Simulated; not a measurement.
# MgF2 (P4_2/mnm): V_F-Lu_Mg, q = +2, part 2 of 2

Aim: the structure, spin and electronic states of V_F-Lu_Mg in MgF2 (P4_2/mnm) with charge +2. The model is a cell of 72 host atoms with 1 site emptied and Lu put on another atom's site.

Plane-wave PAW DFT, PBEsol; relaxation and single points of a defect supercell at fixed charge in a uniform background.

So far: The starting structure; Geometry, PBEsol.

**3. Single point**

Level of this step: plane-wave PAW DFT, PBEsol; single point of a charged defect supercell on the structure relaxed with PBEsol; PAW set soft_1.

Defect states can disperse in a cell of this size, so the energy is taken again at a 2×2×2 shifted mesh, on the relaxed structure. This run also reports how far each state near the gap is spread.

The sampling is now a 2×2×2 shifted mesh.

File qp2.point/input.yaml:

```yaml
crystal:
  checkpoint: "../qp2.relax.run"
  host: checkpoint
total_charge: 2
basis:
  ecutwfc: 420
  xc_grid: 2
hamiltonian:
  xc: pbesol
  pseudopotentials: { kind: paw, paw: { folder: soft_1 }, xc_functional: pbe }
kpoints:
  mp_grid: { grid: [2, 2, 2], shift: [0.5, 0.5, 0.5] }
scf:
  occupations: { method: fermi_dirac, width: 0.01 }
  max_iter: 80
output:
  forces: true
  eigenvalues: true
  charged_corrections:
    epsilon: [2.03, 2.03, 2.06]
    static_epsilon: [5.73, 5.73, 4.84]
    defect_position: [0.325866, 0.674134, 0.5]
  eigenstates: { localisation: true }
  populations: true
checkpoint:
  read: "../qp2.relax.run"
  write: "../qp2.point.run"
  compress: false
  write_wavefunctions: false
  write_every: 100000
```

The run is started by

```bash
> dft run input.yaml --threads 4 --pin off --max-ram 15073MiB --backend cpu --events-out ev --progress --plain --runs-dir out
```

Numbers of over 12 decimals in the logs are rounded to 6 here.

The log of the run:

```text
[...]
Warning: at least one further symmetry operation maps every atom of the structure, as the run holds it, onto an atom to within 2.76e-5 (fractional), and is not used: no operation is sought that the atoms, as the run holds them, miss by more than 2.00e-5, [...]
crystal.checkpoint: the structure is that of <dir>, a `relax` run, at its step 5: its result, under pbesol at a charge of 2 e; 71 atoms read, 0 with a starting moment; crystal.structure_sha256 for this input is
Lu: projections on atomic orbitals take those of the free atom [Kr 4d10] 4f14 5s2 5p6 5d1 6s2, of charge +0.00 (hamiltonian.pseudopotentials.projection_atoms); the dataset's partial waves leave at most 4.6e-5 of an orbital's norm unspanned inside its sphere
[...]
Crystal: 71 atoms, lattice volume = 791.292 Å³
Basis set: ecut = 420 eV, 15483 PW (Γ), exchange–correlation on 128×128×128 points (8 copies of the dense FFT grid, shifted against one another)
Bands: 362, of which v1, the nominal top of the filled ones, is band 291 counted from 1 (290 counted from 0)
Symmetry: 1 space group operations
[...]
k-points: 4 of 8 (time reversal used)
[...]
Stability of the state it starts from, as read at its close in the unpolarized treatment: not read negative (Ritz values of 1 − χ₀K, real part plus size of imaginary part, from 1.0 to 1.2, by its mixing steps under no symmetry)
[...]
iter 1 solved again at ethr=2.21e-8 eV; its pass at ethr=3.10e-3 eV (dr2=1.28e-4 eV) is discarded
[...]
SCF iter   3: F=-96341.676674 eV  HF=-96341.676674 eV  |F-HF|=3.90e-8  |Δ(HF+E_count)|=   5.21e-7  Δρ=2.66e-6  dr2=3.07e-8  ethr=1.72e-11  ⟨swp⟩=6.8  Hψ=6441  notcnv=0
SCF 1 converged in 3 iterations: F = -96341.676674 eV  dr2 = 3.07e-8
[...]
SCF converged after 3 iterations
Free energy (F): -96341.676674 eV
[...]
Internal energy: -96341.676674 eV  (E = F + TS)
E sigma→0 (E₀):  -96341.676674 eV
Fermi energy:    5.600695 eV
[...]
--- Forces (eV/Å), atoms counted from 1 ---
  atom   1  Mg     0.00028706     0.00052505     0.00065114
  atom   2  Mg     0.00238424    -0.00249572    -0.00003491
  [... 19 atoms left out ...]
  atom  22  F      0.00101236    -0.00113469    -0.00134967
  [... 2 atoms left out ...]
  atom  25  Lu    -0.00837276     0.00926208     0.00002891
  [... 1 atom left out ...]
  atom  27  F      0.00608690     0.00334766    -0.00657593
  atom  28  F     -0.00373259    -0.00625631    -0.00672086
  atom  29  F      0.00012023     0.00010172     0.00009664
  [... 2 atoms left out ...]
  atom  32  F      0.00595264     0.00357706     0.00640436
  atom  33  F      0.00121099    -0.00111629     0.00141823
  atom  34  F     -0.00326314    -0.00634137     0.00712088
  [... 26 atoms left out ...]
  atom  61  Mg    -0.00196036     0.00192562     0.00220660
  [... 5 atoms left out ...]
  atom  67  Mg    -0.00217055     0.00235532    -0.00223370
  [... 4 atoms left out ...]
  max |Σ_I F_I| component: 7.16e-5 eV/Å
[...]
F Makov-Payne    = n/a  (the rows are of the electrons' constant alone; dft place-levels tells what screens the charge)
[...]
--- Band table (eV) ---
[...]
[... further k-points left out ...]
--- Löwdin populations: 71 sites ---
  site symbol       q [e]
     0     Mg      8.3402
     1     Mg      8.3398
  [... 19 atoms left out ...]
    21      F      7.7686
  [... 2 atoms left out ...]
    24     Lu     23.7015
  [... 1 atom left out ...]
    26      F      7.5755
    27      F      7.5755
    28      F      7.5283
  [... 2 atoms left out ...]
    31      F      7.5755
    32      F      7.7686
    33      F      7.5755
  [... 26 atoms left out ...]
    60     Mg      8.3282
  [... 5 atoms left out ...]
    66     Mg      8.3282
  [... 4 atoms left out ...]
  spilling = 0.004053 (of n_electrons = 582.000000)
```

Elapsed: 70 s, on 4 threads of Arm Neoverse V2, shared host; peak memory 5 GiB.

The column dr2 measures how far the density is from self-consistency, as an energy; F and HF (Harris–Foulkes) agree once it is small.

Under PBEsol at a 2×2×2 shifted mesh the largest force component on this structure is 0.01 eV/Å.

From eigenstates.tsv, first k-point; energies on the run's zero. The participation number counts the atoms that a state is spread over, of 71; bands count from 0.

```
spin  band  energy (eV)  occupation  participation  largest share on  share
both   285        2.249        2.00           22.5               F17   0.08
both   286        2.284        2.00           18.9               F58   0.12
both   287        2.290        2.00           26.9               F62   0.06
both   288        2.379        2.00            9.6               F40   0.21
both   289        2.403        2.00           14.0               F56   0.16
both   290        2.548        2.00           24.6               F40   0.08
both   291        8.649        0.00           11.5              Lu25   0.22
both   292       10.198        0.00           10.1              Lu25   0.29
both   293       10.364        0.00            7.5              Lu25   0.35
both   294       10.467        0.00            2.7              Lu25   0.58
both   295       10.508        0.00            2.9              Lu25   0.56
```

Under PBEsol at the first k-point of a 2×2×2 shifted mesh, the highest filled state is spread over 25 of 71 atoms, and the lowest empty one, 6.10 eV above it, is spread over 12 of 71 atoms.

Löwdin populations of the atoms near the centre, and their excess over far atoms of the same element, which can also hold differences between inequivalent host sites (the log counts sites from 0):

```
atom  distance from the centre (Å)  electrons  excess
Lu25                          1.26     23.702       -
 F34                          2.21      7.576  -0.197
 F32                          2.21      7.575  -0.197
 F28                          2.22      7.576  -0.197
 F27                          2.22      7.575  -0.197
Mg67                          3.02      8.328  -0.012
Mg61                          3.03      8.328  -0.012
 F33                          3.20      7.769  -0.004
```

From the caveats of place-levels on the PBEsol run of this state at a 2×2×2 shifted mesh, each cut to its opening words:

- charge +2: it parts from the run at its places by a charge that spreads by about 2 Å along one vector (1.6 Å or more is wide), by its potential at epsilon [2.03, 2.03, [...]
- charge +2: its alignment with the host at atomic sites is doubtful: the mean over the far sites moves by +0.0651 eV from their farther parts to their nearer, more than [...]
- charge +2: its displacements don't fall off away from the defect: farther atoms stand 0.061 Å off the host's places

**4. Summary of results**

```
charge                                                                 : +2
total moment                                                           : none, the run has no spin polarisation
energy gained in the first finished relaxation of this state as set up : 3.22 eV, from the randomly displaced start
largest displacement from the ideal sites                              : 0.27 Å
atoms nearest to the centre                                            : Lu 1.26, F 2.21, F 2.21, F 2.22, F 2.22, Mg 3.02, Mg 3.03 Å
highest filled state at the first k-point                              : spread over 25 of 71 atoms
lowest empty state at the first k-point                                : 6.10 eV above it, spread over 12 of 71 atoms
```

**Reading.** At charge +2 the cell relaxes by 3.22 eV from its start (a figure that depends in part on that start) in its first finished relaxation; after the last one (PBEsol) atoms stand up to 0.27 Å from the ideal sites; at the first k-point the highest filled state is spread over 25 of 71 atoms and the lowest empty one lies 6.10 eV above it. place-levels (PBEsol) holds charge +2 at 0 μB (lowest) and 2 μB (4.72 eV over the lowest), and puts (+3/+2) at 0.00 eV (with band filling) and (+2/+1) at 3.91 eV above the valence top, with a gap of 6.89 eV. The energy fell by 3.217 eV from the randomly displaced start; against the sites as typed, Mg67 ends farthest off, by 0.27 Å, once the mean shift is taken out. Against a neutral run at the same places, place-levels reads the difference in charge as wide (2.01 Å where it is widest against the cell, wide from 1.61 Å); the carrier so read can be that of either run. Limits: PBEsol makes the gap too small and tends to spread out bound carriers; spin–orbit coupling, which can matter with heavy atoms, is left out.

[Logs are printed without paths, hosts, clocks, repeated set-up lines and the standing remarks that a program may print on its own settings, such as how far it seeks lower states.]

[Hosts, paths, dates, database ids (printed as entryN), source tags and the programs' standing remarks are cut or masked in the printed files.]

[A defect's name tells the site on which it was built; relaxed atoms can leave that site.]

[For some hosts the program warned that the k-mesh of the response run may be too coarse for force constants and the static dielectric constant; such warnings are not shown here.]
